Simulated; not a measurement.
System: EuMg2Sb2, space group P-3m1.

```
Eu Mg Sb
1.0
     4.69500    0.00000    0.00000
    -2.34750    4.06599    0.00000
     0.00000    0.00000    7.72400
Eu Mg Sb
1 2 2
Direct
  0.00000 0.00000 0.00000
  0.33333 0.66667 0.63080
  0.66667 0.33333 0.36920
  0.66667 0.33333 0.74710
  0.33333 0.66667 0.25290
```

Method: LDA with U = 4.8 eV on Eu f; plane-wave spin-polarised DFT, collinear, default PAW files, self-consistent single point. Run with cutoff 420 eV, 10×10×6 k-mesh, Fermi-Dirac occupations, smearing width 0.15 eV, initial order ferro +, supercell matrix ([1, 0, 0], [0, 1, 0], [0, 0, 1]), start orbitals atoms, PAW set soft 2, starting moments 7 0 0 0 0 μB. The run is spin-polarised. Functional: LDA with U = 4.8 eV on Eu f. The cell is a database entry; whether it is the phase that this substance takes at low temperature was not checked, so the results belong to this structure alone. The 4f shell is half filled, so it carries no orbital moment to first order.

Predict the site moment.

By Hund's rule a half-filled 4f shell holds seven parallel spins, so Eu carries about 7 μB. The site moments add up to 6.88 μB, near the cell's 7.00 μB; the rest lies between the atoms. Symmetry leaves 3 kinds of site among the 5 atoms, and equivalent atoms carry values of equal size. Of the site moment by atom, the largest in size is 6.94 μB, on Eu1.

Site moment by atom:

```csv
atom,site moment (μB)
Eu1,6.94
Mg2,-0.01
Mg3,-0.01
Sb4,-0.02
Sb5,-0.02
```

Cost of the run (SCF, LDA+U, spin-polarised, EuMg2Sb2, 5 atoms, k-mesh 10×10×6, cutoff 420 eV): 12 s of wall time on 4 threads of AMD EPYC 9R45 (Zen 5), shared host.

[Logs and program files are shortened in this print: banners, set-up blocks, solver, clock and traceback lines can be left out without a mark of their own.]

[Logs are printed without paths, hosts, clocks, repeated set-up lines and the standing remarks that a program may print on its own settings, such as how far it seeks lower states.]

[Hosts, paths, dates, database ids (printed as entryN), source tags and the programs' standing remarks are cut or masked in the printed files.]

[Where a cell is said to come from a database of computed structures, the database is the Materials Project.]
